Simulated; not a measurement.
# Starting-point dependence of the GW gap of SnS2 (I-42d), part 2 of 2

Aim: G0W0 for SnS2 (I-42d) on several starting functionals, at one mesh, band count and screening cutoff.

G0W0 on several functionals, plane waves, PAW. Known limits of the many-body steps: not at the basis limit; no spin-orbit coupling.

So far. Step 2 (G0W0 on LDA): The gap on the mesh goes from 1.71 eV to 2.95 eV, a correction of +1.23 eV. Between the two edge states, bare exchange in place of the xc potential would open the gap by 6.78 eV, and correlation takes back 5.55 eV.

In doubt: masses and optical values from hybrid runs of this build are listed as unsure (steps 3, 4), which bears on the screening that GW takes from such a start.

### Step 3. G0W0 on HSE06

One-shot GW remembers its start. Another functional's orbitals and levels show by how much.

This step: G0W0 on HSE06, plane waves, PAW; PAW set soft_1.

Input file input.yaml:

```yaml
crystal:
  lattice:
    - [-2.9632485248, 2.9632485248, 4.9111193577]
    - [2.9632485248, -2.9632485248, 4.9111193577]
    - [2.9632485248, 2.9632485248, -4.9111193577]
  atoms:
    - { symbol: Sn, position: [0.75, 0.25, 0.5] }
    - { symbol: Sn, position: [0.0, 0.0, 0.0] }
    - { symbol: S, position: [0.875, 0.880262, 0.505262] }
    - { symbol: S, position: [0.119738, 0.625, 0.994738] }
    - { symbol: S, position: [0.375, 0.369738, 0.494738] }
    - { symbol: S, position: [0.630262, 0.125, 0.005262] }
kpoints:
  mp_grid: { grid: [4, 4, 4] }
hamiltonian:
  xc: hse06
  pseudopotentials: { kind: paw, paw: { folder: soft_1 } }
scf:
  occupations: { method: fixed }
gw:
  n_empty_bands: 476
  ecut_chi: 114
  qp_bands: [v2, c2]
  qp_kpoints: band_edges
  screening: { model: contour_deformation }
```

On the command line:

```bash
$ dft run input.yaml --threads 2 --pin off --max-ram 73728MiB --backend cuda --events-out ev --progress --plain --runs-dir out --devices 1 --max-vram 13GiB
```

Numbers of over 12 decimals in the logs are rounded to 6 here.

Output:

```text
GPUs: using 1 of 1 available (devices: 1).
[...]
davidson cushion auto → on  (no smearing: the cushion is to keep the highest requested band from converging to the state above it; pin scf.eigensolver.cushion to override)
[...]
GPU FFT provider: cuFFT
GPU libraries: cuBLAS 13.8.2, cuFFT 12.4.0, cuSOLVER 12.3.4
Crystal: 6 atoms, lattice volume = 172.495 Å³
Basis set: ecut = 420 eV, 3365 PW (Γ)
Bands: 32, of which v1, the nominal top of the filled ones, is band 26 counted from 1 (25 counted from 0)
Symmetry: 8 space group operations
[...]
k-points: 13 of 64 (time reversal used)
[...]
GPU buffer pool allocated for 91125 grid points (all kernels)
[...]
SCF iter   1: F=—  HF=-15658.974829 eV  |F-HF|=—  |Δ(HF+E_count)|=         —  Δρ=3.13e-2  dr2=1.69e0  ethr=1.00e-1  ⟨swp⟩=4.1  Hψ=1305  notcnv=0
[...]
SCF iter   5: F=-15658.675368 eV  HF=-15658.675343 eV  |F-HF|=2.45e-5  |Δ(HF+E_count)|=   8.02e-5  Δρ=2.67e-4  dr2=6.27e-5  ethr=4.55e-6  ⟨swp⟩=3.0  Hψ=974  notcnv=0
SCF 1 stopped early in 5 iterations: F = -15658.675368 eV  dr2 = 6.27e-5
[...]
GPU FFT provider: cuFFT
GPU libraries: cuBLAS 13.8.2, cuFFT 12.4.0, cuSOLVER 12.3.4
[...]
GPU buffer pool allocated for 91125 grid points (all kernels)
[...]
Free energy (F): -15669.185433 eV
Frozen-core exchange: fock
[...]
Internal energy: -15669.185433 eV  (E = F + TS)
E sigma→0 (E₀):  -15669.185433 eV
Fermi energy:    3.079484 eV
[...]
--- Band table (eV; the first three rows and the last of 13) ---
  k-point 0: bands = [... 22 lower, 1.6010, 2.8334, 2.8334, 3.0795, 6.0464, 7.2929, 7.4191]
  k-point 1: bands = [... 22 lower, 1.9544, 2.4049, 2.6266, 2.7436, 6.7656, 7.2751, 8.2121]
  k-point 2: bands = [... 22 lower, 2.4043, 2.4043, 2.8465, 2.8465, 6.7044, 6.7044, 8.7697]
  k-point 12: bands = [... 22 lower, 1.5365, 1.5365, 2.6269, 2.6269, 6.8775, 6.8775, 7.5416]
  guard bands above this table: 3 of the run's 32 bands. The solve was not asked for them (output.publish_guard_bands: true or output.eigenvalues: true publishes all)
[...]
0    25      2.8334   -18.2792     1.8871   -16.0232  0.7720     2.4627     2.4645  root
     0    26      3.0795   -18.4824     1.9300   -16.1944  0.7731     2.7199     2.7215  root
     0    27      6.0464    -9.8310    -3.3814   -13.5021  0.8060     6.3369     6.3361  root
     0    28      7.2929    -9.2937    -3.6740   -13.3571  0.7985     7.6840     7.6823  root
     1    25      2.6266   -17.9194     2.0857   -15.4423  0.7678     2.2330     2.2353  root
     1    26      2.7436   -18.0985     2.0599   -15.6477  0.7681     2.3505     2.3528  root
     1    27      6.7656   -10.8634    -3.5891   -14.8465  0.7949     7.1610     7.1595  root
     1    28      7.2751    -9.6751    -3.7057   -13.7756  0.7984     7.6717     7.6700  root
[...]
12    25      2.6269   -17.9686     2.3065   -15.2550  0.7628     2.2171     2.2198  root
    12    26      2.6269   -17.9686     2.3065   -15.2550  0.7628     2.2171     2.2198  root
    12    27      6.8775   -10.0076    -3.6504   -14.0692  0.8022     7.2904     7.2887  root
    12    28      6.8775   -10.0076    -3.6504   -14.0692  0.8022     7.2904     7.2887  root
```

The job ended after 79 s (1 × NVIDIA H100 80GB HBM3 (shared by 6 runs) with 2 threads of AMD EPYC 7R13 (Zen 3), shared host; peak memory 2.2 GiB).

Numbers from this step:

```
bands summed                                 : 502
RPA ε∞ on this mesh (eigenvalues)            : 4.058, 4.058, 4.223
plane waves in the screening matrix          : 485
q-points in the mesh                         : 64
G0W0 gap on the mesh                         : 3.615 eV
k of the valence top                         : 0, 0, 0
k of the conduction bottom                   : 0, 0, 0
starting gap on the mesh                     : 2.967 eV
Z at the valence top                         : 0.7731
Z at the conduction bottom                   : 0.8060
least direct G0W0 gap on the computed points : 3.615 eV
```

Against the run with 4×4×4 mesh, 476 empty bands, screening to 114 eV, PAW set soft_1 files on LDA, the gap moves by +0.67 eV, while the start moved by +1.25 eV.

### Step 4. G0W0 on PBE0

This step: G0W0 on PBE0, plane waves, PAW; PAW set soft_1.

input.yaml: that of step 3 with these lines changed.

```diff
@@ -15,3 +15,3 @@
 hamiltonian:
-  xc: hse06
+  xc: pbe0
   pseudopotentials: { kind: paw, paw: { folder: soft_1 } }
```

Output:

```text
GPUs: using 1 of 1 available (devices: 1).
[...]
GPU FFT provider: cuFFT
GPU libraries: cuBLAS 13.8.2, cuFFT 12.4.0, cuSOLVER 12.3.4
Crystal: 6 atoms, lattice volume = 172.495 Å³
Basis set: ecut = 420 eV, 3365 PW (Γ)
Bands: 32, of which v1, the nominal top of the filled ones, is band 26 counted from 1 (25 counted from 0)
Symmetry: 8 space group operations
[...]
k-points: 13 of 64 (time reversal used)
[...]
1    27      7.1097   -10.8287    -3.5031   -14.4832  0.8096     7.2613     7.2610  root
     1    28      7.6320    -9.6179    -3.5986   -13.3618  0.8131     7.7775     7.7773  root
[...]
12    25      2.2351   -17.9746     2.1648   -15.6512  0.7802     2.0761     2.0764  root
    12    26      2.2351   -17.9746     2.1648   -15.6512  0.7802     2.0761     2.0764  root
    12    27      7.2283    -9.9719    -3.5528   -13.6883  0.8162     7.3922     7.3919  root
    12    28      7.2283    -9.9719    -3.5528   -13.6883  0.8162     7.3922     7.3919  root
[key lines of the parts left out:]
Free energy (F): -15668.473076 eV
Fermi energy:    2.710335 eV
```

Elapsed: 95 s, on 1 × NVIDIA H100 80GB HBM3 (shared by 6 runs) with 2 threads; peak memory 2.2 GiB.

This step gave:

- bands summed: 502
- RPA ε∞ on this mesh (eigenvalues): 3.769, 3.769, 3.882
- plane waves in the screening matrix: 485
- G0W0 gap on the mesh: 3.826 eV
- k of the valence top: 0, 0, 0
- k of the conduction bottom: 0, 0, 0
- starting gap on the mesh: 3.651 eV
- least direct G0W0 gap on the computed points: 3.826 eV

Against the run with 4×4×4 mesh, 476 empty bands, screening to 114 eV, PAW set soft_1 files on HSE06, the gap moves by +0.21 eV, while the start moved by +0.68 eV.

### Step 5. Side by side

All on the 4×4×4 mesh with 476 empty bands and screening to 114 eV. Times are wall times on 1 × NVIDIA H100 80GB HBM3 (shared by 6 runs) with 2 threads of AMD EPYC 7R13 (Zen 3), shared host, good to a factor of about two.

```
start  starting gap (eV)  shift (eV)  G0W0 gap (eV)  RPA ε∞ (harmonic mean)  Z (valence, conduction)  time
  LDA               1.71       +1.23           2.95                    5.52               0.73, 0.77  50 s
HSE06               2.97       +0.65           3.61                    4.11               0.77, 0.81  79 s
 PBE0               3.65       +0.18           3.83                    3.81               0.79, 0.82  95 s
```

How the two edges are built up, in eV (the quasiparticle level is the starting level plus Σx plus Σc less Vxc):

| run | edge | start | Σx | Σc | Vxc | Z | QP |
| --- | --- | --- | --- | --- | --- | --- | --- |
| LDA | valence top | 3.55 | -18.33 | 2.11 | -15.63 | 0.73 | 2.96 |
| LDA | conduction bottom | 5.26 | -10.25 | -3.44 | -14.33 | 0.77 | 5.90 |
| HSE06 | valence top | 3.08 | -18.48 | 1.93 | -16.19 | 0.77 | 2.72 |
| HSE06 | conduction bottom | 6.05 | -9.83 | -3.38 | -13.50 | 0.81 | 6.34 |
| PBE0 | valence top | 2.71 | -18.50 | 1.81 | -16.57 | 0.79 | 2.60 |
| PBE0 | conduction bottom | 6.36 | -9.79 | -3.31 | -13.16 | 0.82 | 6.43 |

For a hybrid start, Vxc holds its share of exact exchange.

### Step 6. Summary of results

```
G0W0@LDA     : 2.95 eV (start 1.71 eV)
G0W0@HSE06   : 3.61 eV (start 2.97 eV)
G0W0@PBE0    : 3.83 eV (start 3.65 eV)
known limits : not at the basis limit; no spin-orbit coupling
```

**Reading.** The starting gaps span 1.94 eV and the G0W0 gaps 0.88 eV. Between LDA and PBE0, 0.88 eV of the 1.94 eV survives, 45 %. PBE0 screens less than LDA (ε∞ 3.81 against 5.52). Of the 0.88 eV by which its G0W0 gap is higher, the correlation part gives +0.43 eV, and exchange with the one-particle terms, which follow the orbitals, +0.45 eV. The smallest correction, +0.18 eV, is on PBE0, the start nearest to reproducing itself. Bands and cutoff are finite, so the gap is not at the basis limit. The miss can reach some tenths of an eV and take either sign; the mesh is an error of its own. The many-body steps are scalar-relativistic: spin-orbit coupling is not in them.

[Paths, hosts, dates, memory and timing lines, banners, echoed tables and standing remarks are left out of the program output.]

[Logs are printed without paths, hosts, clocks, repeated set-up lines and the standing remarks that a program may print on its own settings, such as how far it seeks lower states.]

[Runs of the session that timed out or met a known fault of the program may be left out.]

[Cells called generated may have been cut or substituted from an entry of the Crystallography Open Database or the Materials Project.]

[Hosts, paths, dates, database ids (printed as entryN), source tags and the programs' standing remarks are cut or masked in the printed files.]
